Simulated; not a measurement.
# Rb2NiF4: the g tensor from first principles

Aim: the g tensor that the resonance of Rb2NiF4 should show and the anisotropy of its spins, with the hyperfine coupling at the magnetic ion.

Main program and level: unnamed code; DFT, PBE+U, plane-wave PAW, PAW set soft_2, collinear spin, scalar-relativistic.

### Step 1. The starting structure

Symmetry: I4/mmm, No. 139, tetragonal system. The conventional cell has a = 4.084 Å, b = 4.084 Å, c = 13.658 Å, α = 90.00°, β = 90.00°, γ = 90.00°. Rb has 9 F at 2.83 to 2.89 Å nearest. Nearest to Ni lie 6 F at 2.00 to 2.04 Å. Nearest to F lie 1 Ni at 2.00 Å and 5 Rb at 2.83 to 2.89 Å. F has 2 Ni at 2.04 Å and 4 Rb at 2.86 Å nearest. Farther neighbours and most contacts between anions are not listed.

The structure is a relaxed one from the Materials Project, so its cell can be off by a few per cent.

The primitive cell that is run holds one Ni ion, whose images are parallel to it.

### Step 2. Spin density and spin-orbit coupling

One collinear run gives the spin density, also at the nuclei; a second pass then couples the two spin channels by spin-orbit coupling for several directions of the moment, which gives orbital moments and direction energies. U = 5 eV on Ni is meant to offset the tendency of semilocal functionals to spread the spin.

Contents of input.yaml:

```yaml
crystal:
  lattice:
    - [-2.0418548, 2.0418548, 6.8287719]
    - [2.0418548, -2.0418548, 6.8287719]
    - [2.0418548, 2.0418548, -6.8287719]
  atoms:
    - { symbol: Rb, position: [0.35351682, 0.35351682, 0.0] }
    - { symbol: Rb, position: [0.64648318, 0.64648318, 0.0] }
    - { symbol: Ni, position: [0.0, 0.0, 0.0], spin: 2.0 }
    - { symbol: F, position: [0.14617115, 0.14617115, 0.0] }
    - { symbol: F, position: [0.85382885, 0.85382885, 0.0] }
    - { symbol: F, position: [0.5, 0.0, 0.5] }
    - { symbol: F, position: [0.0, 0.5, 0.5] }
magnetization:
  spin_polarized: true
kpoints:
  mp_grid: { grid: [6, 6, 6] }
scf:
  lower_state_search: "off"
  occupations: { method: fermi_dirac, width: 0.01 }
hamiltonian:
  xc: pbe
  hubbard: [{ species: Ni, l: d, u_eff: 5 }]
output:
  efg:
    contact_densities: true
    quadrupole_moments_barn: { Rb: 0.1335, Ni: 0.162 }
  forces: true
  eigenstates:
    nscf_kmesh: { grid: [6, 6, 6] }
    top_band: c59
    magnetocrystalline_anisotropy:
      directions:
# [... lines on directions and stored grids left out ...]
```

Command:

```console
dft run input.yaml --threads 2 --pin off --max-ram 5120MiB --backend cpu --events-out ev --progress --plain --runs-dir out
```

Numbers of over 12 decimals in the logs are rounded to 6 here.

The program printed:

```text
basis.fft_grid_basis auto: the FFT boxes are laid along the combinations [[1, -1, 0], [0, 1, 0], [1, 0, 1]] of the cell's own vectors, 5.775, 7.414 and 4.084 Å long. The dense box has 40×50×30 points. Along the cell's own vectors, as sized, it would have 50×50×50, 2.08 times as many. Of the 16 symmetry operations that the crystal satisfies within crystal.symmetry.tolerance (time reversal apart; of a slab, those that  [...]
[...]
Rb: output.efg is read without spin–orbit coupling, which moves field gradients at and beside such atoms by some per cent and up to a factor of two; PAW files take it under magnetization.noncollinear and magnetization.spin_orbit
Engine: dft, aarch64-unknown-linux-gnu
Pseudopotentials: kind: paw
Pseudopotential: Rb, paw, valence charge 9, recommended cutoff 420 eV (normal), Rb.paw
Pseudopotential: Ni, paw, valence charge 18, recommended cutoff 420 eV (normal), Ni.paw
Pseudopotential: F, paw, valence charge 7, recommended cutoff 420 eV (normal), F.paw
Functional definition: PBE
  parameter kappa = 0.804
  parameter beta = 0.066725
  exchange = pbe_x(kappa = kappa, mu = beta*pi^2/3)
  correlation = pbe_c(beta = beta)
Crystal: 7 atoms, lattice volume = 113.881 Å³
Basis set: ecut = 420 eV, 2235 PW (Γ), FFT grids on a1−a2, a2, a1+a3, exchange–correlation on 80×100×60 points (8 copies of the dense FFT grid, shifted against one another)
Bands: 40, of which v1, the nominal top of the filled ones, is band 32 counted from 1 (31 counted from 0)
Symmetry: 16 space group operations
Space group: I4/mmm (ITA 139), of the structure as read, at distance tolerance 4.8e-5 Å
Magnetic group: BNS 139.531 (UNI 1191), of the structure as read, at distance tolerance 4.8e-5 Å
k-points: 30 of 216
Non-local potential: Rb, projectors of the file, l = 0: 3, l = 1: 2, l = 2: 2
Non-local potential: Ni, projectors of the file, l = 0: 3, l = 1: 2, l = 2: 3, l = 3: 1
Non-local potential: F, projectors of the file, l = 0: 2, l = 1: 2, l = 2: 1
PAW form: soft (Blöchl's): semilocal exchange-correlation on the pseudo side does not see the compensation charge
PAW one-centre angular grid: Rb, 110 points (default); XC on 64 Gauss nodes
PAW one-centre angular grid: Ni, 590 points (default); XC on 64 Gauss nodes
PAW one-centre angular grid: F, 110 points (default); XC on 64 Gauss nodes
Initial density: superposition of atomic densities (chi_scale 0.1, normalization cell, long waves kept (reshape's long-wave potential 0.21 eV rms))
Starting moments: Σ|m| = 2 μB on 1 of 7 sites
Initial wavefunctions: pseudopotential atomic-orbital guess
Functional: x = pbe(κ = 0.804, μ = 0.219515), c = pbe(β = 0.066725)
SCF iter   1: F=—  HF=-15631.556748 eV  |F-HF|=—  |Δ(HF+E_count)|=         —  Δρ=2.53e-1 (↑1.22e-1 ↓2.53e-1)  dr2=1.17e2  dr2_m=7.51e0  M=0.324 μB ∫|m|=0.329 μB  β_m=0.30  ethr=3.10e-3  ⟨swp⟩=8.2  Hψ=10584  notcnv=0
preconditioner: auto → Kerker (q_TF=auto, 2.478 Å⁻¹)  [metal: Δε(μ)=0.005 eV  Ē_g=13.984 eV  σ=0.010 eV  W_gap=0.13  n_scr=32 (ndim 8)  ℏωp=25.1 eV  f_vac=0.035  D(μ)=9.51/eV (n_scr^D=120)]
spin=Collinear: Kerker preconditioning applied to the charge; magnetization (m = ρ↑ − ρ↓) channel mixes plain (no charge-response kernel on spin).
SCF iter   2: F=—  HF=-15611.666652 eV  |F-HF|=—  |Δ(HF+E_count)|=    1.99e1  Δρ=4.72e-2 (↑3.53e-2 ↓4.72e-2)  dr2=4.68e0  dr2_m=4.53e-1  M=2.000 μB ∫|m|=2.014 μB  β_m=0.30  ethr=3.10e-3  ⟨swp⟩=4.0  Hψ=6710  notcnv=0  defer=136
SCF iter   3: F=—  HF=-15611.504155 eV  |F-HF|=—  |Δ(HF+E_count)|=   1.62e-1  Δρ=3.38e-2 (↑2.01e-2 ↓3.38e-2)  dr2=2.41e0  dr2_m=2.61e-1  M=2.000 μB ∫|m|=2.024 μB  β_m=0.30  ethr=3.10e-3  ⟨swp⟩=2.9  Hψ=5138  notcnv=0  defer=186
SCF iter   4: F=—  HF=-15611.682407 eV  |F-HF|=—  |Δ(HF+E_count)|=   1.78e-1  Δρ=1.81e-2 (↑1.20e-2 ↓1.81e-2)  dr2=8.68e-1  dr2_m=1.23e-1  M=2.000 μB ∫|m|=2.031 μB  β_m=0.30  ethr=3.10e-3  ⟨swp⟩=3.0  Hψ=4868  notcnv=0  defer=203
Mixer restart at iter 4: flushing history
spin-set hold released at iteration 4 (the charge has settled, or the pull on large starting moments outlasts its swing): the magnetisation degrees of freedom join the quasi-Newton model from the next iteration; the mixer history was flushed
SCF iter   5: F=—  HF=-15612.042263 eV  |F-HF|=—  |Δ(HF+E_count)|=   3.60e-1  Δρ=1.44e-2 (↑8.95e-3 ↓1.44e-2)  dr2=6.81e-1  dr2_m=6.79e-2  M=2.000 μB ∫|m|=2.036 μB  β_m=0.65  ethr=1.36e-3  ⟨swp⟩=1.6  Hψ=2601  notcnv=0  defer=203
SCF iter   6: F=—  HF=-15612.495093 eV  |F-HF|=—  |Δ(HF+E_count)|=   4.53e-1  Δρ=7.57e-3 (↑7.57e-3 ↓6.54e-3)  dr2=2.97e-1  dr2_m=4.87e-4  M=2.000 μB ∫|m|=2.037 μB  β_m=0.60  ethr=1.06e-3  ⟨swp⟩=3.1  Hψ=4740  notcnv=0  defer=199
SCF iter   7: F=—  HF=-15612.405213 eV  |F-HF|=—  |Δ(HF+E_count)|=   8.99e-2  Δρ=2.78e-3 (↑2.52e-3 ↓2.78e-3)  dr2=1.52e-1  dr2_m=4.21e-4  M=2.000 μB ∫|m|=2.038 μB  β_m=0.74  ethr=4.64e-4  ⟨swp⟩=2.8  Hψ=5159  notcnv=0  defer=189
SCF iter   8: F=—  HF=-15612.378610 eV  |F-HF|=—  |Δ(HF+E_count)|=   2.66e-2  Δρ=1.83e-3 (↑1.71e-3 ↓1.83e-3)  dr2=6.49e-2  dr2_m=4.15e-5  M=2.000 μB ∫|m|=2.036 μB  β_m=0.87  ethr=2.37e-4  ⟨swp⟩=2.9  Hψ=2770  notcnv=0  defer=189
SCF iter   9: F=—  HF=-15612.359768 eV  |F-HF|=—  |Δ(HF+E_count)|=   1.88e-2  Δρ=1.59e-3 (↑1.59e-3 ↓1.51e-3)  dr2=1.82e-2  dr2_m=7.67e-6  M=2.000 μB ∫|m|=2.036 μB  β_m=0.80  ethr=1.01e-4  ⟨swp⟩=3.4  Hψ=4078  notcnv=0  defer=172
SCF iter  10: F=—  HF=-15612.355340 eV  |F-HF|=—  |Δ(HF+E_count)|=   4.43e-3  Δρ=6.31e-4 (↑5.74e-4 ↓6.31e-4)  dr2=4.41e-3  dr2_m=1.03e-5  M=2.000 μB ∫|m|=2.036 μB  β_m=0.90  ethr=2.85e-5  ⟨swp⟩=3.3  Hψ=3811  notcnv=0  defer=172
SCF iter  11: F=—  HF=-15612.354562 eV  |F-HF|=—  |Δ(HF+E_count)|=   7.78e-4  Δρ=5.19e-4 (↑3.17e-4 ↓5.19e-4)  dr2=9.44e-4  dr2_m=2.30e-5  M=2.000 μB ∫|m|=2.037 μB  β_m=0.95  ethr=6.90e-6  ⟨swp⟩=3.1  Hψ=4072  notcnv=0  defer=172
SCF iter  12: F=—  HF=-15612.354522 eV  |F-HF|=—  |Δ(HF+E_count)|=   3.96e-5  Δρ=1.41e-4 (↑1.25e-4 ↓1.41e-4)  dr2=5.87e-5  dr2_m=3.13e-6  M=2.000 μB ∫|m|=2.036 μB  β_m=0.97  ethr=1.47e-6  ⟨swp⟩=2.5  Hψ=3891  notcnv=0  defer=172
SCF iter  13: F=—  HF=-15612.354538 eV  |F-HF|=—  |Δ(HF+E_count)|=   1.63e-5  Δρ=9.67e-5 (↑9.67e-5 ↓9.27e-5)  dr2=2.21e-5  dr2_m=4.86e-8  M=2.000 μB ∫|m|=2.036 μB  β_m=0.87  ethr=9.18e-8  ⟨swp⟩=2.0  Hψ=4109  notcnv=0  defer=172
SCF iter  14: F=—  HF=-15612.354536 eV  |F-HF|=—  |Δ(HF+E_count)|=   2.38e-6  Δρ=2.06e-5 (↑1.80e-5 ↓2.06e-5)  dr2=2.14e-6  dr2_m=6.17e-9  M=2.000 μB ∫|m|=2.036 μB  β_m=0.93  ethr=3.45e-8  ⟨swp⟩=2.0  Hψ=3769  notcnv=0  defer=172
SCF iter  15: F=—  HF=-15612.354537 eV  |F-HF|=—  |Δ(HF+E_count)|=   1.36e-6  Δρ=7.09e-6 (↑6.66e-6 ↓7.09e-6)  dr2=2.73e-7  dr2_m=6.23e-10  M=2.000 μB ∫|m|=2.036 μB  β_m=0.97  ethr=3.35e-9  ⟨swp⟩=2.0  Hψ=3755  notcnv=0  defer=172
SCF iter  16: F=—  HF=-15612.354538 eV  |F-HF|=—  |Δ(HF+E_count)|=   1.82e-7  Δρ=7.31e-6 (↑6.43e-6 ↓7.31e-6)  dr2=1.33e-7  dr2_m=7.67e-10  M=2.000 μB ∫|m|=2.036 μB  β_m=0.90  ethr=1.56e-10  ⟨swp⟩=17.6  Hψ=20099  notcnv=0
iter 17 met the thresholds in force, and the SCF goes on: an eigenvalue changes by 0.37 meV, over its tolerance of 0.07 meV (output.eigenvalues, Limitations)
SCF iter  17: F=-15612.354538 eV  HF=-15612.354538 eV  |F-HF|=2.27e-9  |Δ(HF+E_count)|=   1.54e-8  Δρ=2.82e-6 (↑2.56e-6 ↓2.82e-6)  dr2=2.64e-8  dr2_m=8.89e-11  M=2.000 μB ∫|m|=2.036 μB  β_m=0.95  ethr=1.56e-10  ⟨swp⟩=8.8  Hψ=14914  notcnv=0
SCF iter  18: F=-15612.354538 eV  HF=-15612.354538 eV  |F-HF|=1.67e-9  |Δ(HF+E_count)|=   9.30e-9  Δρ=5.63e-7 (↑5.63e-7 ↓5.51e-7)  dr2=2.04e-9  dr2_m=1.92e-12  M=2.000 μB ∫|m|=2.036 μB  ethr=4.13e-11  ⟨swp⟩=5.9  Hψ=13960  notcnv=0
SCF 1 converged in 18 iterations: F = -15612.354538 eV  dr2 = 2.04e-9
  greatest PAW one-centre occupation: 1.002 electrons in one spin orbital (limit 2), on the Ni atom at site 2 (counted from 0), in its partial waves of l = 1
NSCF: frozen V_eff on 30 k-points
Magnetocrystalline anisotropy: 0 of 30 k-points coupled
Magnetocrystalline anisotropy: 30 of 30 k-points coupled
WARN: output.eigenstates.magnetocrystalline_anisotropy: its error can be most of it. The directions' energies differ by 2.39e-5 eV, and taking the induced magnetisation to first order in the spin–orbit coupling leaves an estimated error of 3.63e-5 eV. Compare self-consistent runs with magnetization.spin_orbit
SCF converged after 18 iterations
an eigenvalue changed by more than its tolerance at an iteration that met the thresholds in force, so the SCF went on 1 time: the last check found none over its tolerance
Magnetization: 2.0000 μB (33.0000 up, 31.0000 down)
Absolute magnetization: 2.0351 μB (∫|ρ↑−ρ↓|, with the PAW one-centre terms)
Spin contamination: 0.0013 ħ² per cell (⟨S²⟩ above its minimum at these occupations)
Per-site moments (μB) at R_I (Å): [(0.000428408, 1.168131), (0.000428408, 1.168131), (1.738927, 0.823490), (0.033411, 0.823490), (0.033411, 0.823490), (0.051976, 0.842265), (0.051976, 0.842265)]
Free energy (F): -15612.354538 eV
Harris-Foulkes:  -15612.354538 eV  (|F-HF|=1.67e-9)
Internal energy: -15612.354538 eV  (E = F + TS)
E sigma→0 (E₀):  -15612.354538 eV
Fermi energy:    6.325864 eV
[...]
--- Forces (eV/Å), atoms counted from 1 ---
  atom   1  Rb     0.00000000    -0.00000000    -0.08339679
  atom   2  Rb     0.00000000    -0.00000000     0.08339679
  atom   3  Ni     0.00000000    -0.00000000     0.00000000
  atom   4  F      0.00000000     0.00000000     0.31070785
  atom   5  F     -0.00000000    -0.00000000    -0.31070785
  atom   6  F      0.00000000     0.00000000     0.00000000
  atom   7  F      0.00000000     0.00000000     0.00000000
  max |Σ_I F_I| component: 1.30e-18 eV/Å
--- PAW observables at the nuclei: V_zz in 10²¹ V/m², potentials from the cell's mean, atoms counted from 1 ---
[...]
atom   2  Rb V_zz =    +0.087238   η = 0.0000   by run symmetry: allowed   C_q = +0.2816 MHz
            electrostatic potential = -5306.738361 V   contact ρ = 361969.636005 e/Å³   contact ρ_s (e/Å³): all electrons +0.018341, valence +0.018303
  atom   3  Ni V_zz =    -3.719750   η = 0.0000   by run symmetry: allowed   C_q = -14.5708 MHz
            electrostatic potential = -3564.263578 V   contact ρ = 130383.882137 e/Å³   contact ρ_s (e/Å³): all electrons -1.725579, valence +3.536238
  atom   4  F  V_zz =    +6.506562   η = 0.0000   by run symmetry: allowed
            electrostatic potential = -738.610990 V   contact ρ = 3127.056992 e/Å³   contact ρ_s (e/Å³): all electrons +0.304865, valence +0.377853
  atom   5  F  V_zz =    +6.506562   η = 0.0000   by run symmetry: allowed
            electrostatic potential = -738.610990 V   contact ρ = 3127.056992 e/Å³   contact ρ_s (e/Å³): all electrons +0.304865, valence +0.377853
  atom   6  F  V_zz =   +10.448051   η = 0.0360   by run symmetry: allowed
            electrostatic potential = -738.141054 V   contact ρ = 3126.784089 e/Å³   contact ρ_s (e/Å³): all electrons +0.756851, valence +0.880083
  atom   7  F  V_zz =   +10.448051   η = 0.0360   by run symmetry: allowed
            electrostatic potential = -738.141054 V   contact ρ = 3126.784089 e/Å³   contact ρ_s (e/Å³): all electrons +0.756851, valence +0.880083
--- Band table (eV; the first three rows and the last of 60) ---
[...]
Occupation matrices written to <dir>
```

The job ended after 2.5 min (2 threads of Arm Neoverse N1, shared host; peak memory 0.79 GiB; 5 min of CPU time).

The cell carries 2.00 μB, S = 1 on each ion. Ni (atom 3) has 6 F at 2.00 to 2.04 Å round it and 1.74 μB in its sphere.

From the anisotropy table, summed over the spheres:

| direction | energy (meV) | orbital moment (μB) | on atom 3 (μB) |
| --- | --- | --- | --- |
| [1 0 0] | 0.0000 | 0.1553 | 0.1604 |
| [0 1 0] | 0.0000 | 0.1553 | 0.1604 |
| [0 0 1] | 0.0237 | 0.1661 | 0.1706 |
| [1 1 0] | -0.0002 | 0.1552 | 0.1604 |
| [1 0 1] | 0.0116 | 0.1606 | 0.1655 |
| [0 1 1] | 0.0116 | 0.1606 | 0.1655 |
| [1 1 1] | 0.0076 | 0.1588 | 0.1638 |

With g(n) = 2.0023 + L(n)/S, L and S summed over the cell's ions (S = 1), fitted to a symmetric tensor and averaged over the point group, the principal values are:

| g | axis x | axis y | axis z |
| --- | --- | --- | --- |
| 2.1576 | 1.00 | 0.00 | 0.00 |
| 2.1576 | 0.00 | 1.00 | 0.00 |
| 2.1684 | 0.00 | 0.00 | 1.00 |

The direction energies differ by no more than the pass's own estimate of its error, or it warns of them, so no D is read from them.

Isotropic hyperfine couplings from the spin density at the nuclei:

| atom | nucleus | atoms with this value | A_iso (MHz) |
| --- | --- | --- | --- |
| 6 | ¹⁹F | 2 | 235.7 |
| 4 | ¹⁹F | 2 | 94.9 |
| 3 | ⁶¹Ni | 1 | 51.1 |
| 1 | ⁸⁷Rb | 2 | 2.0 |

The ion's own value rests on core polarisation and comes out too small in this program at this level.

### Step 3. Cost against result

No level is known beforehand to be right for these quantities, so the functional, U and numerical settings are varied. All functionals run on PAW datasets made for PBE.

Times are on 2 threads of Arm Neoverse N1, shared host.

| run | mesh | time | moment (μB) | g₁ | g₂ | g₃ | D (MHz) | A_iso ⁶¹Ni (MHz) | A_iso ¹⁹F (MHz) |
| --- | --- | --- | --- | --- | --- | --- | --- | --- | --- |
| PBE+U Ni 5 eV | 6×6×6 | 2.5 min | 2.00 | 2.1576 | 2.1576 | 2.1684 | - | 51.1 | 235.7 |
| PBE | 6×6×6 | 2.3 min | 2.00 | 2.1418 | 2.1418 | 2.1550 | 10414 | 46.5 | 284.3 |
| LDA | 6×6×6 | 69 s | 2.00 | 2.2124 | 2.2124 | 2.2452 | -1.7e5 | 38.8 | 292.6 |
| PBE+U Ni 3 eV | 6×6×6 | 2.3 min | 2.00 | 2.1511 | 2.1511 | 2.1629 | - | 49.6 | 255.1 |
| PBE+U Ni 5 eV, coarser mesh | 4×4×4 | 96 s | 2.00 | 2.1576 | 2.1576 | 2.1684 | - | 51.0 | 235.8 |

### Step 4. A poor choice and what it does

One setting is now spoilt on purpose, to see whether the program objects and how far the results move.

Changes to input.yaml since step 2:

```diff
@@ -21,4 +21,3 @@
 hamiltonian:
-  xc: pbe
-  hubbard: [{ species: Ni, l: d, u_eff: 5 }]
+  xc: hse06
 output:
```

The program printed:

```text
Error: output.eigenstates.magnetocrystalline_anisotropy with hamiltonian.xc: <hybrid> — how exact exchange answers the magnetisation across the run's that the coupling raises is not made; drop magnetocrystalline_anisotropy, or use a semilocal functional
```

The job ended after 0.03 s (2 threads; peak memory 0.032 GiB).

The program refused the input. The fault: the pass isn't served under hybrids. The fix: run the pass with a semilocal functional, with U if needed.

### Step 5. Results

```yaml
spin: S = 1 on Ni (as for Ni²⁺ d⁸), 6 F at 2.00 to 2.04 Å
g: ⊥ 2.1576, ∥ 2.1684
a_iso_on_f_atom_6: 235.7 MHz (¹⁹F)
a_iso_on_f_atom_4: 94.9 MHz (¹⁹F)
a_iso_on_ni_atom_3: 51.1 MHz (⁶¹Ni)
a_iso_on_rb_atom_1: 2.0 MHz (⁸⁷Rb)
```

In words: As a paramagnet of local spins, Rb2NiF4 has S = 1 on each ion and g = ⊥ 2.1576, ∥ 2.1684 (PBE+U Ni 5 eV); the run puts the contact coupling on Ni at 51 MHz. The shift is positive: in a shell more than half full the orbital moment adds to the spin. The mean g shift is +0.144 at U = 0 eV, +0.153 at U = 3 eV and +0.159 at U = 5 eV. The run with coarser mesh moves g by less than 0.0001. Over the levels the principal g values move by up to 0.0903. Over the levels whose D holds up it spans -5.69 cm⁻¹ (-171 GHz) to +0.347 cm⁻¹ (+10.4 GHz). Orbital moments are counted in the atomic spheres alone, and such calculations usually give late ions like this one too small a g shift. The contact coupling of a d ion comes from core polarisation, which the runs underestimate, at times by more than half, by the functional and perhaps by the program's treatment of the core; the orbital part of the hyperfine coupling isn't included. The parallel pattern is a device, not a claim about the crystal's order. In it the couplings also hold the fields sent by neighbouring ions, which cancel in part in other patterns, so they aren't those of a dilute ion.

[Logs are printed without paths, hosts, clocks, repeated set-up lines and the standing remarks that a program may print on its own settings, such as how far it seeks lower states.]

[Hosts, paths, dates, database ids (printed as entryN), source tags and the programs' standing remarks are cut or masked in the printed files.]

[A later check with an all-electron program, on Mn²⁺ in one crystal, gave about the same coupling, so for Mn the shortfall against experiment is probably not the program's treatment of the core; other ions were not checked so.]
